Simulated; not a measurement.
**What YZn (Fm-3m) distorts into**

Wanted: the energy along a soft mode of YZn (Fm-3m) and the structure at the end.

Main program and level: unnamed code; DFT PBEsol, scalar-relativistic, plane waves, PAW; PAW set soft_1.

## Step 1: Set-up

It takes space group Fm-3m (No. 225, cubic). The conventional cell has a = 5.830 Å, b = 5.830 Å, c = 5.830 Å, α = 90.00°, β = 90.00°, γ = 90.00°. Nearest to Y lie 6 Zn at 2.91 Å. Zn has 6 Y at 2.91 Å nearest. Farther neighbours are not listed.

As a file:

```cif
data_structure
_symmetry_space_group_name_H-M 'P 1'
_symmetry_Int_Tables_number 1
_cell_length_a 4.1223
_cell_length_b 4.1223
_cell_length_c 4.1223
_cell_angle_alpha 60.000
_cell_angle_beta 60.000
_cell_angle_gamma 60.000
_cell_volume 49.53
loop_
_atom_site_label
_atom_site_type_symbol
_atom_site_fract_x
_atom_site_fract_y
_atom_site_fract_z
_atom_site_occupancy
Y1 Y 0.00000 0.00000 0.00000 1
Zn2 Zn 0.50000 0.50000 0.50000 1
```

## Step 2: Phonons on a q mesh

The cell comes from relaxations at this level that are not shown. Stability and thermal properties need the whole zone. Linear response on a 4×4×4 q mesh gives force constants as far as a supercell of that size would.

The input, input.yaml:

```yaml
crystal:
  lattice:
    - [0.0, 2.9149133251, 2.9149133251]
    - [2.9149133251, 0.0, 2.9149133251]
    - [2.9149133251, 2.9149133251, 0.0]
  atoms:
    - { symbol: "Y", position: [0.0, 0.0, 0.0] }
    - { symbol: Zn, position: [0.5, 0.5, 0.5] }
kpoints:
  mp_grid: { grid: [12, 12, 12] }
hamiltonian:
  xc: pbesol
  pseudopotentials: { kind: paw, paw: { folder: soft_1 }, xc_functional: pbe }
scf:
  occupations: { method: methfessel_paxton, width: 0.2 }
output:
  eigenvalues: true
phonons:
  method: dfpt
  qmesh: [4, 4, 4]
  temperatures: { t_max: 1000, t_step: 50 }
  qpath:
    path:
      - [[0.0, 0.0, 0.0], [0.5, 0.0, 0.5], [0.625, 0.25, 0.625]]
      - [[0.375, 0.375, 0.75], [0.0, 0.0, 0.0], [0.5, 0.5, 0.5], [0.5, 0.25, 0.75], [0.5, 0.0, 0.5]]
    npoints: 10
```

Run with:

```console
dft run input.yaml --threads 4 --pin off --max-ram 10240MiB --backend cpu --events-out ev --progress --plain --runs-dir out
```

Numbers of over 12 decimals in the logs are rounded to 6 here.

The log of the run:

```text
Engine: dft, aarch64-unknown-linux-gnu
Pseudopotentials: kind: paw
Pseudopotential: Y, paw, valence charge 11, recommended cutoff 420 eV (normal), soft_1/Y.paw
Pseudopotential: Zn, paw, valence charge 12, recommended cutoff 420 eV (normal), soft_1/Zn.paw
Functional definition: PBEsol
  exchange = pbesol_x
  correlation = pbesol_c
Crystal: 2 atoms, lattice volume = 49.534 Å³
Basis set: ecut = 420 eV, 941 PW (Γ), exchange–correlation on 60×60×60 points (8 copies of the dense FFT grid, shifted against one another)
Bands: 16, of which v1, the nominal top of the filled ones, is band 12 counted from 1 (11 counted from 0)
Symmetry: 48 space group operations
k-points: 72 of 1728
Non-local potential: Y, projectors of the file, l = 0: 3, l = 1: 2, l = 2: 2, l = 3: 1
Non-local potential: Zn, projectors of the file, l = 0: 2, l = 1: 2, l = 2: 3, l = 3: 1
PAW form: soft (Blöchl's): semilocal exchange-correlation on the pseudo side does not see the compensation charge
PAW frozen core: Y, regenerated for the run's functional, and the local potential with it (the file was generated under x = pbe(κ = 0.804, μ = 0.219515), c = pbe(β = 0.066725))
PAW frozen core: Zn, regenerated for the run's functional, and the local potential with it (the file was generated under x = pbe(κ = 0.804, μ = 0.219515), c = pbe(β = 0.066725))
PAW one-centre angular grid: Y, 590 points (default); XC on 64 Gauss nodes
PAW one-centre angular grid: Zn, 590 points (default); XC on 64 Gauss nodes
Initial density: superposition of atomic densities (chi_scale 0.1, normalization cell, long waves kept (reshape's long-wave potential 0.00 eV rms))
Initial wavefunctions: pseudopotential atomic-orbital guess
Functional: x = pbesol(κ = 0.804, μ = 0.123457), c = pbesol(β = 0.046)
SCF iter   1: F=—  HF=-7076.818146 eV  |F-HF|=—  |Δ(HF+E_count)|=         —  Δρ=8.80e-2  dr2=2.95e0  ethr=3.10e-3  ⟨swp⟩=4.9  Hψ=6008  notcnv=0
preconditioner: auto → Kerker (q_TF=auto, 2.401 Å⁻¹)  [metal: Δε(μ)=0.002 eV  Ē_g=11.839 eV  σ=0.200 eV  W_gap=0.01  n_scr=14 (ndim 8)  ℏωp=24.2 eV  f_vac=0.000  D(μ)=2.15/eV (n_scr^D=14)]
SCF iter   2: F=—  HF=-7076.288757 eV  |F-HF|=—  |Δ(HF+E_count)|=   5.29e-1  S|Δr|=    0.00e0  Δρ=3.35e-2  dr2=1.90e-1  ethr=3.10e-3  ⟨swp⟩=2.1  Hψ=2592  notcnv=0  defer=7
SCF iter   3: F=—  HF=-7076.125488 eV  |F-HF|=—  |Δ(HF+E_count)|=   1.63e-1  S|Δr|=    0.00e0  Δρ=1.18e-2  dr2=1.10e-1  ethr=8.25e-4  ⟨swp⟩=2.0  Hψ=2555  notcnv=0  defer=7
SCF iter   4: F=—  HF=-7076.099871 eV  |F-HF|=—  |Δ(HF+E_count)|=   2.56e-2  S|Δr|=    0.00e0  Δρ=6.13e-3  dr2=1.26e-2  ethr=4.76e-4  ⟨swp⟩=2.0  Hψ=2089  notcnv=0  defer=7
SCF iter   5: F=—  HF=-7076.103324 eV  |F-HF|=—  |Δ(HF+E_count)|=   3.45e-3  S|Δr|=    0.00e0  Δρ=2.61e-3  dr2=1.93e-3  ethr=5.47e-5  ⟨swp⟩=2.0  Hψ=1749  notcnv=0  defer=7
SCF iter   6: F=—  HF=-7076.102859 eV  |F-HF|=—  |Δ(HF+E_count)|=   4.64e-4  S|Δr|=    0.00e0  Δρ=3.87e-4  dr2=6.64e-5  ethr=8.38e-6  ⟨swp⟩=2.0  Hψ=2021  notcnv=0  defer=7
SCF iter   7: F=—  HF=-7076.102849 eV  |F-HF|=—  |Δ(HF+E_count)|=   1.01e-5  S|Δr|=    0.00e0  Δρ=1.75e-4  dr2=9.77e-6  ethr=2.89e-7  ⟨swp⟩=1.7  Hψ=1229  notcnv=0  defer=7
SCF iter   8: F=—  HF=-7076.102848 eV  |F-HF|=—  |Δ(HF+E_count)|=   1.35e-6  S|Δr|=    0.00e0  Δρ=1.99e-5  dr2=1.28e-7  ethr=4.25e-8  ⟨swp⟩=2.0  Hψ=1553  notcnv=0  defer=7
SCF iter   9: F=—  HF=-7076.102848 eV  |F-HF|=—  |Δ(HF+E_count)|=   1.71e-7  S|Δr|=    0.00e0  Δρ=8.36e-7  dr2=2.12e-10  ethr=5.56e-10  ⟨swp⟩=2.0  Hψ=1678  notcnv=0  defer=7
SCF iter  10: F=-7076.102848 eV  HF=-7076.102848 eV  |F-HF|=1.82e-12  |Δ(HF+E_count)|=  1.44e-10  S|Δr|=    0.00e0  Δρ=1.58e-7  dr2=7.09e-12  ethr=1.00e-12  ⟨swp⟩=4.5  Hψ=6015  notcnv=0
SCF 1 converged in 10 iterations: F = -7076.102848 eV  dr2 = 7.09e-12
  greatest PAW one-centre occupation: 0.992 electrons in one spin orbital (limit 2), on the Y atom at site 0 (counted from 0), in its partial waves of l = 0
phonons: the bands overlap, so this run is a metal and interpolates without the dipole-dipole term. If the crystal is really an insulator or semiconductor, its LO-TO splitting is missing
NSCF: frozen V_eff on 72 k-points
NSCF: frozen V_eff on 163 k-points
DFPT response loops at q = (0, 0, 0) (fractional): preconditioner auto → Kerker (q_TF=auto, 2.401 Å⁻¹) (partly filled bands, converged f_vac=0.000); β = 1.00, the filter's whole step (`scf.mixing.beta` (0.50) is not read by the response loops under this deck's `scf.mixing.preconditioner`; to damp them name `kerker` or `kerker_dos`, under which they read `scf.mixing.beta`, and type it under 1.00, their step now; both keys bind the ground state too); Broyden in place of MSR1
NSCF: frozen V_eff on 1872 k-points
DFPT response loops at q = (0, 0, 0.25) (fractional): mixed as the last ones told, above
NSCF: frozen V_eff on 952 k-points
DFPT response loops at q = (0, 0, -0.5) (fractional): mixed as the last ones told, above
NSCF: frozen V_eff on 1020 k-points
DFPT response loops at q = (0, 0.25, 0.25) (fractional): mixed as the last ones told, above
NSCF: frozen V_eff on 3456 k-points
DFPT response loops at q = (0, 0.25, -0.5) (fractional): mixed as the last ones told, above
NSCF: frozen V_eff on 1872 k-points
DFPT response loops at q = (0, 0.25, -0.25) (fractional): mixed as the last ones told, above
NSCF: frozen V_eff on 560 k-points
DFPT response loops at q = (0, -0.5, -0.5) (fractional): mixed as the last ones told, above
NSCF: frozen V_eff on 1020 k-points
DFPT response loops at q = (0.25, -0.5, -0.25) (fractional): mixed as the last ones told, above
SCF converged after 10 iterations
Stability not checked: this state was not tested for a lower state beside it, because cold or Methfessel-Paxton smearing, or corrected tetrahedra, fill the levels in a way that the test cannot read (fill_not_monotonic; see scf.lower_state_search)
Free energy (F): -7076.102848 eV
Harris-Foulkes:  -7076.102848 eV  (|F-HF|=1.82e-12)
Internal energy: -7076.103072 eV  (E = F + TS)
E sigma→0 (E₀):  -7076.102904 eV
Entropy (-TS):   0.000224 eV (0.112 meV/atom)
Fermi energy:    9.061016 eV
--- Per-component energies (eV) ---
  E_band       = -95.731896
  E_kinetic    = 463.362308
  E_local      = -2612.870070  (includes V_loc(G=0)·N_el)
  E_nonlocal   = 843.522066
  E_hartree    = 959.716362
  E_xc         = -254.873795
  E_vxc        = -256.023286  (∫ρ·V_xc dr)
  E_paw        = -4620.102003  (= ΣΔE_a)
  E_vpaw       = -453.155302  (= ΣTr[D̂ρ^β])
  E_aug_tail   = -0.000221  (compensation charges beyond the density's cutoff)
  E_ewald      = -1855.803849
  E_core_change = 0.946129  (= ΣΔE_core)
  E_smearing   = 0.000224  (= −TS)
  E_closure    = 0.000000  (closes the sum)
  Σ components = -7076.102848   (vs F -7076.102848, Δ=0.00e0)
--- Band table (eV; the first three rows and the last of 72) ---
  k-point 0: bands = [... 8 lower, 1.8877, 2.4518, 10.7636, 10.7636, 10.7636, 11.8484, 11.8484, 14.1806]
  k-point 1: bands = [... 8 lower, 1.8933, 2.5640, 10.5168, 10.7635, 10.7635, 11.5793, 11.5793, 13.9236]
  k-point 2: bands = [... 8 lower, 1.9086, 2.8944, 9.8596, 10.5139, 10.5139, 11.4122, 11.4122, 13.4758]
  k-point 71: bands = [... 8 lower, 2.0111, 5.2571, 8.4477, 8.4477, 9.0287, 12.9229, 12.9229, 13.2213]
--- Phonons (Γ-DFPT): 2 representative perturbations + reference (Σ response iterations 7) ---
  ASR residual: 1.303e-4 → 0.000e0 eV/Å²; symmetrization residual: 3.740e-6 eV/Å²
  ASR residual per site (eV/Å²): 2.13e-5 1.30e-4
  Γ frequencies (cm⁻¹): 0.00 0.00 0.00 155.59 155.59 155.59
--- Phonons (arbitrary-q DFPT): 8 irreducible q on the 4×4×4 mesh ---
  q = [0.0000, 0.0000, 0.0000] (star 1, of the zone-centre solve; hermiticity 2.23e-6, symmetrization 2.24e-12): -0.00 0.00 0.00 155.59 155.59 155.59
  q = [0.0000, 0.0000, 0.2500] (star 8, 2 solved perturbations on 936 of 1728 k-point pairs; hermiticity 1.64e-6, symmetrization 5.95e-13): 68.07 68.07 70.61 144.65 144.65 147.83
  q = [0.0000, 0.0000, -0.5000] (star 4, 2 solved perturbations on 476 of 1728 k-point pairs; hermiticity 8.82e-14, symmetrization 3.24e-13): 107.22 107.22 112.31 120.31 125.97 125.97
  q = [0.0000, 0.2500, 0.2500] (star 6, 4 solved perturbations in 1608 linear systems a pass and spin channel, the states on 510 of 1728 k-point pairs; hermiticity 3.00e-6, symmetrization 1.96e-13): -41.43 -41.43 105.21 133.13 159.28 159.28
  q = [0.0000, 0.2500, -0.5000] (star 24, 4 solved perturbations in 5328 linear systems a pass and spin channel, the states on 1728 of 1728 k-point pairs; hermiticity 2.77e-6, symmetrization 1.30e-13): 26.00 36.75 40.81 153.94 155.90 163.37
  q = [0.0000, 0.2500, -0.2500] (star 12, 4 solved perturbations in 2892 linear systems a pass and spin channel, the states on 936 of 1728 k-point pairs; hermiticity 1.39e-6, symmetrization 1.95e-13): -61.32 100.50 112.72 130.94 132.77 166.66
  q = [0.0000, -0.5000, -0.5000] (star 3, 4 solved perturbations in 886 linear systems a pass and spin channel, the states on 280 of 1728 k-point pairs; hermiticity 1.51e-6, symmetrization 7.36e-13): -64.07 -64.07 -62.51 167.25 167.25 175.02
  q = [0.2500, -0.5000, -0.2500] (star 6, 4 solved perturbations in 1544 linear systems a pass and spin channel, the states on 510 of 1728 k-point pairs; hermiticity 5.02e-7, symmetrization 2.81e-13): -70.46 -70.46 104.65 123.33 167.30 167.30
  sum rule: each row above includes the acoustic sum rule's correction from the zone centre's row sums; it moved no ω² by more than (0.74 cm⁻¹)²
  mesh force constants: q→R imaginary residual 7.87e-18; ASR residual 1.303e-4 → 0.000e0 eV/Å²; symmetrization residual 6.217e-15 eV/Å²
  interpolated dispersion: 62 rows × 6 modes
  density of states and harmonic sums: on the 20×20×20 q-mesh, interpolated from the force constants of a 4×4×4 supercell (no non-analytic term)
  largest difference from the sums on the solved wave vectors: F 1.08e-1 eV, S 1.40e-4 and C_V 3.29e-5 eV/K
  zero-point energy: 0.036712 eV/cell   skipped modes (ω ≤ 0): 295, of them read as no rigid motion or as one in doubt: 292 (1.117e0 modes/cell left out, lowest -70.46 cm⁻¹)   left out of the sums: 1.86e-1 of the cell's modes: C_V's classical limit lies that fraction below 3 k_B per atom; for a crystal, a wire or a layer, F and S can be off by more, and a phonons.interpolated_qmesh denser along its periods is the remedy for the sampling
```

The job ended after 5.8 min (4 threads of Arm Neoverse V1, shared host; peak memory 3.3 GiB).

Numbers from this step:

* volume per atom: 24.77 Å³
* gap on the k-mesh: 0 eV
* sum-rule residual before enforcement: 1.30e-4 eV/Å²
* lowest frequency on the path: -70.48 cm⁻¹
* point group: m-3m
* highest frequency on the path or at a solved wavevector: 175.0 cm⁻¹
* highest optical mode at the zone centre (no LO-TO term): 155.6 cm⁻¹
* lowest optical zone-centre mode: 155.6 cm⁻¹
* lowest mode on the q mesh (acoustic modes at Γ apart): -70.46 cm⁻¹

Frequencies (cm⁻¹) solved at each irreducible wavevector; negative means imaginary. Frequencies by wavevector, by row:

| q in reciprocal lattice units | star | mode 1 | mode 2 | mode 3 | mode 4 | mode 5 | mode 6 |
| --- | --- | --- | --- | --- | --- | --- | --- |
| 0 0 0 | 1 | 0 | 0 | 0 | 155.6 | 155.6 | 155.6 |
| 0 0 0.25 | 8 | 68.1 | 68.1 | 70.6 | 144.7 | 144.7 | 147.8 |
| 0 0 -0.5 | 4 | 107.2 | 107.2 | 112.3 | 120.3 | 126 | 126 |
| 0 0.25 0.25 | 6 | -41.4 | -41.4 | 105.2 | 133.1 | 159.3 | 159.3 |
| 0 0.25 -0.5 | 24 | 26 | 36.8 | 40.8 | 153.9 | 155.9 | 163.4 |
| 0 0.25 -0.25 | 12 | -61.3 | 100.5 | 112.7 | 130.9 | 132.8 | 166.7 |
| 0 -0.5 -0.5 | 3 | -64.1 | -64.1 | -62.5 | 167.2 | 167.2 | 175 |
| 0.25 -0.5 -0.25 | 6 | -70.5 | -70.5 | 104.7 | 123.3 | 167.3 | 167.3 |

Interpolated from a 4×4×4 q mesh. Phonon branches along the path, in cm⁻¹:

| point | branch 1 | branch 2 | branch 3 | branch 4 | branch 5 | branch 6 |
| --- | --- | --- | --- | --- | --- | --- |
| Γ | 0 | 0 | 0 | 156 | 156 | 156 |
| halfway | -41 | -41 | 105 | 133 | 159 | 159 |
| X | -64 | -64 | -62 | 167 | 167 | 175 |
| halfway | -64 | -54 | -53 | 164 | 164 | 174 |
| U | -67 | 18 | 33 | 156 | 157 | 171 |
| jump to K | -67 | 18 | 33 | 156 | 157 | 171 |
| halfway | -48 | 101 | 104 | 128 | 137 | 162 |
| Γ | 0 | 0 | 0 | 156 | 156 | 156 |
| halfway | 68 | 68 | 71 | 145 | 145 | 148 |
| L | 107 | 107 | 112 | 120 | 126 | 126 |
| halfway | 26 | 26 | 107 | 126 | 158 | 161 |
| W | -70 | -70 | 105 | 123 | 167 | 167 |
| halfway | -68 | -66 | 31 | 155 | 166 | 172 |
| X | -64 | -64 | -62 | 167 | 167 | 175 |

The phonon branches as a text plot (rows in cm⁻¹):

```
    170 |         **************                        *********
    160 |*********     ****     *********            ****     *
    149 | **    *          *      ****   ****       **       *
    139 |   *               *** **           **    *        *
    129 |    ***               **              **********  *
    119 |                      *                 **      **
    109 |    ***             ****               ***********
     98 |                    ** *              *  *        *
     88 |   *   *           *    *            *    *
     78 |                   *                *      *
     68 |                  *      **        *       *       *
     57 |  *     *         *               *         *       *
     47 |                           *     *
     37 |                 *               *
     27 | *                          *   *            *
     16 |                 *          *  *
      6 |                *
     -4 |**                          ***
    -14 |  *                        *
    -24 |   *     **     *        **                          *
    -35 |    **         *        *                     *
    -45 |      **       *       *
    -55 |        ****  *       *                        *      *
    -65 |           ***********                          ********
         Γ           X  U|K            Γ         L        W     X
```

Symmetry leaves 8 wavevectors to solve. The lowest mode among them, the acoustic zeros apart, lies at q = (0.25, -0.5, -0.25) and is imaginary, 70.5i cm⁻¹, so the energy falls along it.

## Step 3: The mode frozen in, largest atomic shift 0 Å

The mode followed lies at q = (0, -0.5, -0.5) with frequency 64.1i cm⁻¹ and is 2-fold degenerate, one of the unstable modes though not the softest. At small amplitude the distorted cell has space group no. 63 by a symmetry search on the positions. The undistorted cell that holds it gives the zero of energy on the same k mesh.

System of this step: YZn. Symmetry: Fm-3m, No. 225, cubic system. Conventional cell: a = 5.830 Å, b = 5.830 Å, c = 5.830 Å, α = 90.00°, β = 90.00°, γ = 90.00°. Nearest to Y lie 6 Zn at 2.91 Å. Zn has 6 Y at 2.91 Å nearest. Farther neighbours are not listed.

input.yaml, the sections that differ from step 2:

```yaml
crystal:
  lattice:
    - [0.0, -2.9149133251, -2.9149133251]
    - [0.0, 2.9149133251, -2.9149133251]
    - [5.8298266502, 0.0, 0.0]
  atoms:
    - { symbol: "Y", position: [0.5, 0.5, 0.5] }
    - { symbol: "Y", position: [0.0, 0.0, 0.0] }
    - { symbol: Zn, position: [0.5, 0.5, 0.0] }
    - { symbol: Zn, position: [0.0, 0.0, 0.5] }
kpoints:
  mp_grid: { grid: [10, 10, 8] }
output:
  forces: true
  stress: true
  eigenvalues: true
# hamiltonian, scf: as in step 2
# phonons: removed
```

The log of the run:

```text
[...]
Crystal: 4 atoms, lattice volume = 99.069 Å³
Basis set: ecut = 420 eV, 1923 PW (Γ), exchange–correlation on 60×60×80 points (8 copies of the dense FFT grid, shifted against one another)
Bands: 28, of which v1, the nominal top of the filled ones, is band 23 counted from 1 (22 counted from 0)
Symmetry: 32 space group operations
[...]
k-points: 105 of 800
[...]
k-point 0: bands = [... 19 lower, 4.7383, 8.2682, 9.1112, 10.7635, 10.7636, 10.7636, 11.6292, 11.6292, ... 1 higher]
  k-point 1: bands = [... 19 lower, 4.6857, 8.1945, 9.1550, 10.6662, 10.7360, 10.7360, 11.3709, 11.4659, ... 1 higher]
  k-point 2: bands = [... 19 lower, 4.4963, 8.1204, 9.2849, 10.4155, 10.4425, 10.6826, 10.6826, 11.1600, ... 1 higher]
  k-point 104: bands = [... 19 lower, 5.2566, 8.4476, 8.4476, 8.4476, 8.4476, 9.0286, 9.0286, 12.9228, ... 1 higher]
[key lines of the parts left out:]
SCF converged after 9 iterations
Free energy (F): -14152.206217 eV
Fermi energy:    9.063146 eV
P = ⅓ Tr σ = -0.0212 GPa (-0.212 kbar)
```

Run time: 4.5 s. Hardware: 4 threads; peak memory 0.53 GiB; 17 s of CPU time.

Numbers from this step:

```yaml
pressure: -0.02125 GPa
energy_from_the_undistorted_cell: 0 meV/atom
```

The run ends at a pressure of -0.02 GPa.

## Step 4: The mode frozen in, largest atomic shift 0.45 Å

The atoms are moved along the unstable eigenvector, the largest shift by 0.45 Å, with the cell fixed.

input.yaml, the sections that differ from step 3:

```yaml
crystal:
  lattice:
    - [0.0, -2.9149133251, -2.9149133251]
    - [0.0, 2.9149133251, -2.9149133251]
    - [5.8298266502, 0.0, 0.0]
  atoms:
    - { symbol: "Y", position: [0.5594874209, 0.5594874209, 0.5] }
    - { symbol: "Y", position: [-0.0594874209, -0.0594874209, 0.0] }
    - { symbol: Zn, position: [0.4228107409, 0.4228107409, 0.0] }
    - { symbol: Zn, position: [0.0771892591, 0.0771892591, 0.5] }
# kpoints, hamiltonian, scf, output: as in step 3
```

The log of the run:

```text
[...]
Crystal: 4 atoms, lattice volume = 99.069 Å³
Basis set: ecut = 420 eV, 1923 PW (Γ), exchange–correlation on 60×60×80 points (8 copies of the dense FFT grid, shifted against one another)
Bands: 28, of which v1, the nominal top of the filled ones, is band 23 counted from 1 (22 counted from 0)
Symmetry: 8 space group operations
[...]
k-points: 155 of 800
[...]
k-point 0: bands = [... 19 lower, 5.0329, 8.1484, 9.1130, 10.3190, 10.5934, 10.6222, 11.0377, 11.8872, ... 1 higher]
  k-point 1: bands = [... 19 lower, 4.9377, 8.1581, 9.1470, 10.2276, 10.4917, 10.5966, 11.0264, 11.8434, ... 1 higher]
  k-point 2: bands = [... 19 lower, 4.6480, 8.2631, 9.2437, 10.0190, 10.1246, 10.6491, 11.0211, 11.8197, ... 1 higher]
  k-point 154: bands = [... 19 lower, 5.2728, 8.5051, 8.5051, 8.7144, 8.7144, 9.1911, 9.1911, 12.4034, ... 1 higher]
[key lines of the parts left out:]
SCF converged after 9 iterations
Free energy (F): -14152.312959 eV
Fermi energy:    9.169259 eV
P = ⅓ Tr σ = -1.5930 GPa (-15.930 kbar)
```

It took 6.8 s on 4 threads; peak memory 0.61 GiB; 27 s of CPU time.

Numbers from this step:

```
pressure                         : -1.593 GPa
energy from the undistorted cell : -26.47 meV/atom
```

The energy, extrapolated to zero smearing, is -26.47 meV/atom against the undistorted cell.

The run ends at a pressure of -1.59 GPa, with forces up to 0.15 eV/Å.

## Step 5: Energy along the mode, all amplitudes (two of the runs are shown above)

An imaginary frequency means negative curvature, so the energy should fall and then rise again as anharmonic terms take over.

This step gave:

- depth at the lowest point sampled: 26.47 meV/atom
- largest atomic shift at that point: 0.45 Å

The energy from the parent by largest atomic shift:

```csv
largest atomic shift (Å),energy from the parent (meV/atom)
0.000,0
0.040,-0.679
0.080,-2.66
0.140,-7.72
0.220,-16.7
0.320,-26.4
0.450,-26.5
0.600,2.02
```

Displacement at unit largest shift by atom:

```csv
atom,x (Å),y (Å),z (Å),size
Y1,0.00,0.00,-0.77,0.77
Y2,0.00,0.00,0.77,0.77
Zn3,0.00,0.00,1.00,1.00
Zn4,0.00,0.00,-1.00,1.00
```

The lowest of the steps tried is at 0.45 Å, 26.5 meV/atom below the parent; the bottom of the well need not coincide with a step.

(Continued in part 2 of 3.)

[Logs are printed without paths, hosts, clocks, repeated set-up lines and the standing remarks that a program may print on its own settings, such as how far it seeks lower states.]

[Hosts, paths, dates, database ids (printed as entryN), source tags and the programs' standing remarks are cut or masked in the printed files.]
